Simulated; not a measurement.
**Na_Sr (+1) in a 54-atom cell of SrO (Fm-3m)**

One charge state (+1) of a substitutional impurity in SrO (Fm-3m), run in a cell of 54 host atoms with 1 Sr taken out and 1 Na put in.

Main program and level: unnamed code; plane-wave PAW DFT, r2SCAN; relaxation and single points of a defect supercell at fixed charge in a uniform background.

### Step 1. The structure

The cell holds 54 atoms: 26 Sr, 27 O and 1 Na. Cell: a = 10.947 Å, b = 10.947 Å, c = 10.947 Å, α = 60.0°, β = 60.0°, γ = 60.0°. It derives from SrO (space group Fm-3m). Nearest the centre at fractional (0.500, 0.500, 0.500): Na27 at 0.00 Å, O30 at 2.58 Å, O36 at 2.58 Å, O52 at 2.58 Å, O48 at 2.58 Å, O46 at 2.58 Å, O34 at 2.58 Å, Sr11 at 3.65 Å. The cell carries charge +1.

As a file:

```xyz
54
Lattice="0.0000 7.7404 7.7404 7.7404 0.0000 7.7404 7.7404 7.7404 0.0000" Properties=species:S:1:pos:R:3 pbc="T T T"
Sr    2.5801    2.5801    2.5801
O     0.0000    0.0000    0.0000
Sr    5.1603    5.1603    2.5801
O     2.5801    2.5801    0.0000
Sr    7.7404    7.7404    2.5801
O     5.1603    5.1603    0.0000
Sr    5.1603    2.5801    5.1603
O     2.5801    0.0000    2.5801
Sr    7.7404    5.1603    5.1603
O     5.1603    2.5801    2.5801
Sr   10.3205    7.7404    5.1603
O     7.7404    5.1603    2.5801
Sr    7.7404    2.5801    7.7404
O     5.1603    0.0000    5.1603
Sr   10.3205    5.1603    7.7404
O     7.7404    2.5801    5.1603
Sr   12.9007    7.7404    7.7404
O    10.3205    5.1603    5.1603
Sr    2.5801    5.1603    5.1603
O     0.0000    2.5801    2.5801
Sr    5.1603    7.7404    5.1603
O     2.5801    5.1603    2.5801
Sr    7.7404   10.3205    5.1603
O     5.1603    7.7404    2.5801
Sr    5.1603    5.1603    7.7404
O     2.5801    2.5801    5.1603
Na    7.7404    7.7404    7.7404
O     5.1603    5.1603    5.1603
Sr   10.3205   10.3205    7.7404
O     7.7404    7.7404    5.1603
Sr    7.7404    5.1603   10.3205
O     5.1603    2.5801    7.7404
Sr   10.3205    7.7404   10.3205
O     7.7404    5.1603    7.7404
Sr   12.9007   10.3205   10.3205
O    10.3205    7.7404    7.7404
Sr    2.5801    7.7404    7.7404
O     0.0000    5.1603    5.1603
Sr    5.1603   10.3205    7.7404
O     2.5801    7.7404    5.1603
Sr    7.7404   12.9007    7.7404
O     5.1603   10.3205    5.1603
Sr    5.1603    7.7404   10.3205
O     2.5801    5.1603    7.7404
Sr    7.7404   10.3205   10.3205
O     5.1603    7.7404    7.7404
Sr   10.3205   12.9007   10.3205
O     7.7404   10.3205    7.7404
Sr    7.7404    7.7404   12.9007
O     5.1603    5.1603   10.3205
Sr   10.3205   10.3205   12.9007
O     7.7404    7.7404   10.3205
Sr   12.9007   12.9007   12.9007
O    10.3205   10.3205   10.3205
```

Screening for the image-charge correction: ε∞ = 3.86, ε0 = 21.43, computed on the host (DFPT, PBEsol, on the r2SCAN cell), and a cell off the functional's own equilibrium shifts the ionic part.

The cell's shortest repeat is 10.9 Å.

The run is spin-polarised, with the moment locked to 2 μB.

### Step 2. Geometry, r2SCAN

Random displacements of about 0.05 Å break the site symmetry at the start, so that the relaxation can reach a distorted minimum if there is one. Forces are taken at one point at (¼, ¼, ¼). The cell holds 1 electron fewer than the neutral one, with a uniform background that keeps it neutral on the whole. The moment is locked at 2 μB to get this spin state; other moments, where tried, are runs of their own.

Contents of qp1_M2.relax/input.yaml:

```yaml
crystal:
  lattice:
    - [0.0, 2.58013597, 2.58013597]
    - [2.58013597, 0.0, 2.58013597]
    - [2.58013597, 2.58013597, 0.0]
  atoms:
    - { symbol: Sr, position: [0.5, 0.5, 0.5] }
    - { symbol: O, position: [0.0, 0.0, 0.0] }
  supercell: [3, 3, 3]
  defects: [{ substitution: { at: 26, symbol: Na } }]
total_charge: 1
basis:
  ecutwfc: 500
  xc_grid: 2
hamiltonian:
  xc: r2scan
  pseudopotentials: { kind: paw, paw: { folder: soft_1 } }
kpoints:
  mp_grid: { grid: [1, 1, 1], shift: [0.25, 0.25, 0.25] }
magnetization:
  spin_polarized: true
  initial_magnetization: 2
  spin_locking: { lock_magnetization: hard }
scf:
  occupations: { method: fixed }
  max_iter: 60
output:
  forces: true
  charged_corrections: { epsilon: 3.86, static_epsilon: 21.43 }
relax:
  f_tol: 0.02
  max_steps: 80
  random_displacement: { amplitude: 0.05, seed: 5617 }
checkpoint:
  write: "../qp1_M2.relax.run"
  compress: false
  write_wavefunctions: true
  write_every: 100000
```

Run with:

```bash
$ dft run input.yaml --threads 4 --pin off --max-ram 15073MiB --backend cpu --events-out ev --progress --plain --runs-dir out
```

Numbers of over 12 decimals in the logs are rounded to 6 here.

What it wrote:

```text
[... repeated set-up lines and file paths are left out, and long positions are rounded to six places ...]
Warning: This run holds its total moment fixed (magnetization.spin_locking.lock_magnetization: hard) and mixes its density by anderson or broyden (scf.mixing.algorithm, typed or taken by auto). [...]
Engine: dft, aarch64-unknown-linux-gnu
Pseudopotentials: kind: paw
Pseudopotential: Sr, paw, valence charge 10, recommended cutoff 500 eV (meta_gga), soft_1/Sr.paw
Pseudopotential: O, paw, valence charge 6, recommended cutoff 500 eV (meta_gga), soft_1/O.paw
Pseudopotential: Na, paw, valence charge 9, recommended cutoff 500 eV (meta_gga), soft_1/Na.paw
Functional definition: r2SCAN
  parameter k0 = 0.174
  parameter k1 = 0.065
  parameter a1 = 4.9479
  exchange = r2scan_x(k0 = k0, k1 = k1, a1 = a1)
  correlation = r2scan_c
Crystal: 54 atoms, lattice volume = 927.516 Å³
Basis set: ecut = 500 eV, 23505 PW (Γ), exchange–correlation on 160×160×160 points (8 copies of the dense FFT grid, shifted against one another)
Bands: 270, of which v1, the nominal top of the filled ones, is band 215 counted from 1 (214 counted from 0)
Symmetry: 1 space group operations
k-points: 1
Non-local potential: Sr, projectors of the file, l = 0: 3, l = 1: 2, l = 2: 2
Non-local potential: O, projectors of the file, l = 0: 2, l = 1: 2, l = 2: 1
Non-local potential: Na, projectors of the file, l = 0: 3, l = 1: 2, l = 2: 1
PAW form: soft (Blöchl's): semilocal exchange-correlation on the pseudo side does not see the compensation charge
PAW frozen core: Sr, regenerated for the run's functional (the file was generated under x = pbe(κ = 0.804, μ = 0.219515), c = pbe(β = 0.066725))
PAW frozen core: O, regenerated for the run's functional (the file was generated under x = pbe(κ = 0.804, μ = 0.219515), c = pbe(β = 0.066725))
PAW frozen core: Na, regenerated for the run's functional (the file was generated under x = pbe(κ = 0.804, μ = 0.219515), c = pbe(β = 0.066725))
PAW one-centre angular grid: Sr, 302 points (default); XC on 160 Gauss nodes
PAW one-centre angular grid: O, 302 points (default); XC on 160 Gauss nodes
PAW one-centre angular grid: Na, 302 points (default); XC on 317 of its mesh's 2451 points in the sphere
Initial density: superposition of atomic densities (chi_scale 0.1, normalization cell, long waves kept (reshape's long-wave potential 0.10 eV rms))
Starting moments: Σ|m| = 2 μB on 54 of 54 sites
Initial wavefunctions: pseudopotential atomic-orbital guess
Functional: x = r2scan, c = r2scan; τ floored in thin density (d = 2e-4 eV/Å³)
SCF iter   1: F=—  HF=-109368.568417 eV  |F-HF|=—  |Δ(HF+E_count)|=         —  Δρ=4.23e-2 (↑3.53e-2 ↓4.23e-2)  dr2=4.86e1  dr2_τ=5.48e-1  dr2_m=6.02e-1  M=2.000 μB ∫|m|=2.161 μB  β_m=1.20  ethr=3.10e-3  ⟨swp⟩=19.0  Hψ=3284  notcnv=0  defer=102
preconditioner: auto → Resta (q_TF=auto, 2.400 Å⁻¹)  ε∞=3.1  [insulator: Δε(μ)=0.096 eV  Ē_g=16.003 eV  n_scr=180 (ndim 8)  ℏωp=23.5 eV  f_vac=0.000  ε∞_Penn≈3.1]
spin=Collinear: Resta preconditioning applied to the charge; magnetization (m = ρ↑ − ρ↓) channel mixes plain (no charge-response kernel on spin).
SCF iter   2: F=—  HF=-109364.969799 eV  |F-HF|=—  |Δ(HF+E_count)|=    3.60e0  Δρ=2.17e-2 (↑1.67e-2 ↓2.17e-2)  dr2=1.29e1  dr2_τ=2.54e-1  dr2_m=5.01e-1  M=2.000 μB ∫|m|=2.376 μB  β_m=1.20  ethr=3.10e-3  ⟨swp⟩=3.0  Hψ=1044  notcnv=0  defer=105  κ⁻¹=1.0e0(r=1)
SCF iter   3: F=—  HF=-109365.061308 eV  |F-HF|=—  |Δ(HF+E_count)|=   9.15e-2  Δρ=1.19e-2 (↑1.17e-2 ↓1.19e-2)  dr2=5.87e0  dr2_τ=5.42e-2  dr2_m=4.41e-2  M=2.000 μB ∫|m|=2.388 μB  β_m=1.20  ethr=3.01e-3  ⟨swp⟩=2.0  Hψ=526  notcnv=0  defer=105  κ⁻¹=1.2e-1(r=2)
SCF iter   4: F=—  HF=-109366.099906 eV  |F-HF|=—  |Δ(HF+E_count)|=    1.04e0  Δρ=2.08e-2 (↑7.21e-3 ↓2.08e-2)  dr2=9.36e0  dr2_τ=1.25e-1  dr2_m=7.54e-1  M=2.000 μB ∫|m|=2.604 μB  β_m=1.20  ethr=1.37e-3  ⟨swp⟩=3.5  Hψ=520  notcnv=0  defer=105  κ⁻¹=4.4e-2(r=3)
SCF iter   5: F=—  HF=-109365.971319 eV  |F-HF|=—  |Δ(HF+E_count)|=   1.29e-1  Δρ=9.63e-3 (↑6.75e-3 ↓9.63e-3)  dr2=2.67e0  dr2_τ=2.74e-2  dr2_m=1.05e-1  M=2.000 μB ∫|m|=2.425 μB  β_m=1.20  ethr=1.37e-3  ⟨swp⟩=2.0  Hψ=471  notcnv=0  defer=105  κ⁻¹=1.7e-2(r=4)
SCF iter   6: F=—  HF=-109366.284858 eV  |F-HF|=—  |Δ(HF+E_count)|=   3.14e-1  Δρ=1.18e-2 (↑4.90e-3 ↓1.18e-2)  dr2=2.46e0  dr2_τ=4.96e-2  dr2_m=2.90e-1  M=2.000 μB ∫|m|=2.475 μB  β_m=1.20  ethr=6.22e-4  ⟨swp⟩=3.0  Hψ=682  notcnv=0  defer=106  κ⁻¹=1.7e-2(r=5)
SCF iter   7: F=—  HF=-109366.391483 eV  |F-HF|=—  |Δ(HF+E_count)|=   1.07e-1  Δρ=5.25e-3 (↑2.80e-3 ↓5.25e-3)  dr2=4.69e-1  dr2_τ=9.83e-3  dr2_m=5.11e-2  M=2.000 μB ∫|m|=2.441 μB  β_m=1.20  ethr=5.71e-4  ⟨swp⟩=2.0  Hψ=489  notcnv=0  defer=105  κ⁻¹=1.0e-2(r=6)
SCF iter   8: F=—  HF=-109366.421258 eV  |F-HF|=—  |Δ(HF+E_count)|=   2.98e-2  Δρ=4.05e-3 (↑1.96e-3 ↓4.05e-3)  dr2=2.69e-1  dr2_τ=4.91e-3  dr2_m=2.92e-2  M=2.000 μB ∫|m|=2.436 μB  β_m=1.20  ethr=1.09e-4  ⟨swp⟩=3.0  Hψ=514  notcnv=0  defer=106  κ⁻¹=1.8e-3(r=7)
SCF iter   9: F=—  HF=-109366.436076 eV  |F-HF|=—  |Δ(HF+E_count)|=   1.48e-2  Δρ=3.01e-3 (↑1.26e-3 ↓3.01e-3)  dr2=1.47e-1  dr2_τ=2.51e-3  dr2_m=1.44e-2  M=2.000 μB ∫|m|=2.425 μB  β_m=1.20  ethr=6.25e-5  ⟨swp⟩=3.5  Hψ=637  notcnv=0  defer=106  κ⁻¹=1.5e-3(r=8)
SCF iter  10: F=—  HF=-109366.440047 eV  |F-HF|=—  |Δ(HF+E_count)|=   3.97e-3  Δρ=1.99e-3 (↑9.56e-4 ↓1.99e-3)  dr2=6.91e-2  dr2_τ=9.92e-4  dr2_m=5.77e-3  M=2.000 μB ∫|m|=2.421 μB  β_m=1.20  ethr=3.42e-5  ⟨swp⟩=2.0  Hψ=444  notcnv=0  defer=106  κ⁻¹=3.3e-4(r=8)
SCF iter  11: F=—  HF=-109366.444469 eV  |F-HF|=—  |Δ(HF+E_count)|=   4.42e-3  Δρ=8.84e-4 (↑5.09e-4 ↓8.84e-4)  dr2=1.41e-2  dr2_τ=2.56e-4  dr2_m=1.41e-3  M=2.000 μB ∫|m|=2.415 μB  β_m=1.20  ethr=1.61e-5  ⟨swp⟩=3.0  Hψ=637  notcnv=0  defer=106  κ⁻¹=1.3e-4(r=8)
SCF iter  12: F=—  HF=-109366.445959 eV  |F-HF|=—  |Δ(HF+E_count)|=   1.49e-3  Δρ=4.81e-4 (↑2.49e-4 ↓4.81e-4)  dr2=3.24e-3  dr2_τ=7.14e-5  dr2_m=4.74e-4  M=2.000 μB ∫|m|=2.412 μB  β_m=1.20  ethr=3.27e-6  ⟨swp⟩=2.0  Hψ=631  notcnv=0  defer=106  κ⁻¹=2.0e-4(r=8)
SCF iter  13: F=—  HF=-109366.448155 eV  |F-HF|=—  |Δ(HF+E_count)|=   2.20e-3  Δρ=5.39e-4 (↑1.65e-4 ↓5.39e-4)  dr2=4.08e-3  dr2_τ=6.92e-5  dr2_m=5.02e-4  M=2.000 μB ∫|m|=2.412 μB  β_m=1.20  ethr=7.54e-7  ⟨swp⟩=2.0  Hψ=868  notcnv=0  defer=106  κ⁻¹=1.7e-4(r=8)
SCF iter  14: F=—  HF=-109366.448172 eV  |F-HF|=—  |Δ(HF+E_count)|=   1.74e-5  Δρ=2.14e-4 (↑1.34e-4 ↓2.14e-4)  dr2=7.60e-4  dr2_τ=1.31e-5  dr2_m=5.14e-5  M=2.000 μB ∫|m|=2.412 μB  β_m=1.20  ethr=7.54e-7  ⟨swp⟩=2.0  Hψ=626  notcnv=0  defer=106  κ⁻¹=1.1e-4(r=8)
[...]
[... the SCF cycles and remarks between the steps are left out from here to the last step ...]
relax step   2: F+E_penalty+E_count = -109365.94862469 eV  Δ(F+E_penalty+E_count) = +4.998e-1 eV  max|allowed force component| = 1.072e0 eV/Å  Δτ_max = 0.1992 Å  (19 SCF iters, dr2 threshold 2.92e-5 eV, rejected (line search))
relax step   3: F+E_penalty+E_count = -109367.04115130 eV  Δ(F+E_penalty+E_count) = -5.928e-1 eV  max|allowed force component| = 1.161e-1 eV/Å  Δτ_max = 0.0996 Å  (20 SCF iters, accepted)
relax step   4: F+E_penalty+E_count = -109367.05849008 eV  Δ(F+E_penalty+E_count) = -1.734e-2 eV  max|allowed force component| = 1.022e-2 eV/Å  Δτ_max = 0.0227 Å  (13 SCF iters, dr2 threshold 8.42e-7 eV, accepted)
iter 1 solved again at ethr=9.44e-12 eV; its pass at ethr=3.10e-3 eV (dr2=4.06e-8 eV) is discarded
SCF iter   1: F=—  HF=-109367.058490 eV  |F-HF|=—  |Δ(HF+E_count)|=         —  Δρ=1.50e-6 (↑9.89e-7 ↓1.50e-6)  dr2=4.13e-8  dr2_τ=9.42e-10  dr2_m=2.88e-9  M=2.000 μB ∫|m|=2.437 μB  β_m=1.20  ethr=9.44e-12  ⟨swp⟩=1.0  Hψ=1367  notcnv=0  defer=97
SCF iter   2: F=—  HF=-109367.058490 eV  |F-HF|=—  |Δ(HF+E_count)|=   4.12e-9  Δρ=1.04e-6 (↑7.50e-7 ↓1.04e-6)  dr2=1.67e-8  dr2_τ=5.91e-10  dr2_m=1.71e-9  M=2.000 μB ∫|m|=2.437 μB  β_m=1.20  ethr=9.44e-12  ⟨swp⟩=2.0  Hψ=1302  notcnv=0  κ⁻¹=1.0e0(r=1)
SCF iter   3: F=-109367.058490 eV  HF=-109367.058490 eV  |F-HF|=4.99e-9  |Δ(HF+E_count)|=   3.42e-9  Δρ=6.00e-7 (↑5.77e-7 ↓6.00e-7)  dr2=8.01e-9  dr2_τ=1.74e-10  dr2_m=5.76e-11  M=2.000 μB ∫|m|=2.437 μB  ethr=3.88e-12  ⟨swp⟩=2.0  Hψ=978  notcnv=0
SCF 5 converged in 3 iterations: F = -109367.058490 eV  dr2 = 8.01e-9
relax step   5: F+E_penalty+E_count = -109367.05849010 eV  Δ(F+E_penalty+E_count) = -1.895e-8 eV  max|allowed force component| = 1.017e-2 eV/Å  Δτ_max = 0.0000 Å  (3 SCF iters, accepted)
NSCF: frozen V_eff on 1 k-points
the band table was solved once a step of the walk had ended and its energy, with any forces and stress, was formed, with the checks that follow a solve (2801 applications of the Hamiltonian). They found nothing against the state; [...]
iter 1 solved again at ethr=1.90e-12 eV; its pass at ethr=3.10e-3 eV (dr2=8.19e-9 eV) is discarded
SCF iter   1: F=—  HF=-109367.058490 eV  |F-HF|=—  |Δ(HF+E_count)|=         —  Δρ=6.00e-7 (↑5.76e-7 ↓6.00e-7)  dr2=7.98e-9  dr2_τ=1.74e-10  dr2_m=5.71e-11  M=2.000 μB ∫|m|=2.437 μB  β_m=1.20  ethr=1.90e-12  ⟨swp⟩=2.0  Hψ=1904  notcnv=0
SCF iter   2: F=-109367.058490 eV  HF=-109367.058490 eV  |F-HF|=2.81e-9  |Δ(HF+E_count)|=   2.49e-9  Δρ=4.94e-7 (↑4.31e-7 ↓4.94e-7)  dr2=5.27e-9  dr2_τ=1.04e-10  dr2_m=1.03e-10  M=2.000 μB ∫|m|=2.437 μB  ethr=1.86e-12  ⟨swp⟩=2.0  Hψ=978  notcnv=0
SCF 6 converged in 2 iterations: F = -109367.058490 eV  dr2 = 5.27e-9
NSCF: frozen V_eff on 1 k-points
the band table was solved once a step of the walk had ended and its energy, with any forces and stress, was formed, with the checks that follow a solve (1919 applications of the Hamiltonian). They found nothing against the state; [...]
SCF converged after 2 iterations
Stability not checked: this state was not tested for a lower state beside it, because the mixer in use, unlike msr1, does not test its closes by its own steps (another_mixer; see scf.mixing.algorithm and scf.lower_state_search)
Magnetization: 2.0000 μB (216.0000 up, 214.0000 down)
Absolute magnetization: 2.4350 μB (∫|ρ↑−ρ↓|, with the PAW one-centre terms)
Spin contamination: 0.0058 ħ² per cell (⟨S²⟩ above its minimum at these occupations)
Per-site moments (μB) at R_I (Å): [(-0.00177332, 1.063946), (0.145772, 1.064899), (-0.00182821, 1.063536), [... 51 left out ...]
Free energy (F): -109367.058490 eV
Harris-Foulkes:  -109367.058490 eV  (|F-HF|=2.81e-9)
Internal energy: -109367.058490 eV  (E = F + TS)
E sigma→0 (E₀):  -109367.058490 eV
Fermi energy:    7.118065 (↑ 7.037134, ↓ 7.118065) eV
--- Per-component energies (eV) ---
  E_band       = -2136.569982
  E_kinetic    = 10805.259644
  E_local      = -24858.318724  (includes V_loc(G=0)·N_el)
  E_nonlocal   = 7720.531326
  E_hartree    = 6762.007466
  E_xc         = -6282.873957
  E_vxc        = -7308.645959  (∫ρ·V_xc dr)
  E_paw        = -75243.311473  (= ΣΔE_a)
  E_vpaw       = -2442.213338  (= ΣTr[D̂ρ^β])
  E_aug_tail   = 0.007477  (compensation charges beyond the density's cutoff)
  E_vtau       = 422.794202  (kinetic-family band-sum trace: ∫τ·v_τ [+ j·A + Jᵃ·Aᵃ] dr)
  E_ewald      = -28265.674630
  E_core_change = -4.685619  (= ΣΔE_core)
  E_smearing   = -0.000000  (= −TS)
  E_closure    = 0.000000  (closes the sum)
  E_deformation_potential = 18.246702  (in the stress; not in F)
  Σ components = -109367.058490   (vs F -109367.058490, Δ=0.00e0)
--- Forces (eV/Å), atoms counted from 1 ---
  atom   1  Sr     0.00023941     0.00086846    -0.00091845
  atom   2  O      0.00020334    -0.00392896    -0.00040611
  [... 6 atoms left out ...]
  atom   9  Sr     0.00151536     0.00183332     0.00624651
  [... 1 atom left out ...]
  atom  11  Sr    -0.00078356    -0.00352043     0.00437594
  [... 3 atoms left out ...]
  atom  15  Sr    -0.00288189     0.00098794     0.00198787
  [... 11 atoms left out ...]
  atom  27  Na     0.00031653    -0.00021544    -0.00041759
  [... 2 atoms left out ...]
  atom  30  O     -0.00527407    -0.00351053    -0.00181965
  [... 3 atoms left out ...]
  atom  34  O     -0.00536729    -0.00310291    -0.00469137
  [... 1 atom left out ...]
  atom  36  O      0.00089079     0.00703079     0.00446950
  [... 9 atoms left out ...]
  atom  46  O     -0.00347759    -0.00451847    -0.00395600
  [... 1 atom left out ...]
  atom  48  O      0.00574412     0.00096928     0.00491033
  [... 3 atoms left out ...]
  atom  52  O      0.00503316     0.00635985     0.00102338
  [... 2 atoms left out ...]
  max |Σ_I F_I| component: 5.82e-3 eV/Å
--- Charged-cell corrections in eV (Makov–Payne, q = +1.000 e, ε = 21.430) ---
  F (periodic)     = -109367.058490  (uncorrected; the corrections below are reported, never added to it)
  E_corr1          = +0.099502  (monopole, q²α_M/2εL)
  F Makov-Payne    = -109366.958988  (F + E_corr1; no measured alignment; for a localised charge, not one spread in a band: unchecked)
  no potential alignment in this run, which stands beside a crystal: run the host's input off dft write-host-input, and read the two finished runs by dft place-levels (neither reads a slab, a wire or a sheet, whose cell leaves a vacuum)
--- Band table (eV) ---
  k-point 0 ↑: bands = ["-44.7300", "-26.0715", "-26.0170", "-25.9904", [... 262 left out ...] "15.3325", "15.3325", "15.3829", "15.3832"]
  k-point 0 ↓: bands = ["-44.7312", "-26.0737", "-26.0193", "-25.9927", [... 262 left out ...] "15.3493", "15.3494", "15.3889", "15.3892"]
--- Relaxed structure (5 steps of the walk, 4 accepted, 0 SCFs on fresh bases) ---
  F+E_penalty+E_count = -109367.05849010 eV   max|allowed force component| = 1.017e-2 eV/Å
  atoms:
    - { symbol: Sr, position: [0.166830, 0.166551, 0.167076] }
    - { symbol: O, position: [9.206628403646795e-5, -0.000304, 0.000249] }
    [... 6 atoms left out ...]
    - { symbol: Sr, position: [0.169975, 0.499690, 0.500241] }
    [... 1 atom left out ...]
    - { symbol: Sr, position: [0.169995, 0.499687, 0.830300] }
    [... 3 atoms left out ...]
    - { symbol: Sr, position: [0.169982, 0.829756, 0.500242] }
    [... 11 atoms left out ...]
    - { symbol: Na, position: [0.500034, 0.499842, 0.500124] }
    [... 2 atoms left out ...]
    - { symbol: O, position: [0.328387, 0.328166, 0.671809] }
    [... 3 atoms left out ...]
    - { symbol: O, position: [0.328492, 0.671234, 0.328656] }
    [... 1 atom left out ...]
    - { symbol: O, position: [0.328439, 0.671360, 0.671805] }
    [... 9 atoms left out ...]
    - { symbol: O, position: [0.671550, 0.328179, 0.328641] }
    [... 1 atom left out ...]
    - { symbol: O, position: [0.671701, 0.328109, 0.671874] }
    [... 3 atoms left out ...]
    - { symbol: O, position: [0.671607, 0.671362, 0.328665] }
    [... 2 atoms left out ...]
```

The job ended after 5.1 min (4 threads of Arm Neoverse V2, shared host; peak memory 3.8 GiB; 20 min of CPU time).

The steps of the relaxation:

```csv
step,energy less that of the first step (eV),largest force component (eV/Å)
1,0.0000,0.6832
2,0.4998,1.0720
3,-0.5928,0.1161
4,-0.6101,0.0102
5,-0.6101,0.0102
```

Relaxation step 2 was tried and not accepted.

The atoms that moved most (Å, from the sites as typed, ahead of the random displacement, the mean shift of all atoms taken out):

```csv
atom,dx,dy,dz,length
O48,0.000,0.077,0.000,0.077
O30,0.000,0.000,-0.076,0.076
O52,0.000,0.000,0.076,0.076
O36,0.076,0.000,0.000,0.076
O46,-0.076,0.000,0.000,0.076
O34,-0.001,-0.076,0.000,0.076
Sr39,0.026,-0.026,0.000,0.036
Sr21,0.026,0.000,0.026,0.036
```

The largest force component ends at 0.0102 eV/Å, within the tolerance of 0.02 eV/Å. The energy fell by 0.61 eV, counted from the randomly displaced start.

Neighbours of Na27 at the end:

```csv
atom,distance (Å)
O34,2.655
O52,2.656
O46,2.656
O36,2.657
O30,2.657
O48,2.658
Sr31,3.612
Sr15,3.612
Sr43,3.613
Sr39,3.613
Sr25,3.613
Sr9,3.613
Sr21,3.613
Sr33,3.613
Sr45,3.613
Sr11,3.614
```

(Part 1 of 2 ends here.)

[Logs are printed without paths, hosts, clocks, repeated set-up lines and the standing remarks that a program may print on its own settings, such as how far it seeks lower states.]

[Hosts, paths, dates, database ids (printed as entryN), source tags and the programs' standing remarks are cut or masked in the printed files.]

[A defect's name tells the site on which it was built; relaxed atoms can leave that site.]

[For some hosts the program warned that the k-mesh of the response run may be too coarse for force constants and the static dielectric constant; such warnings are not shown here.]
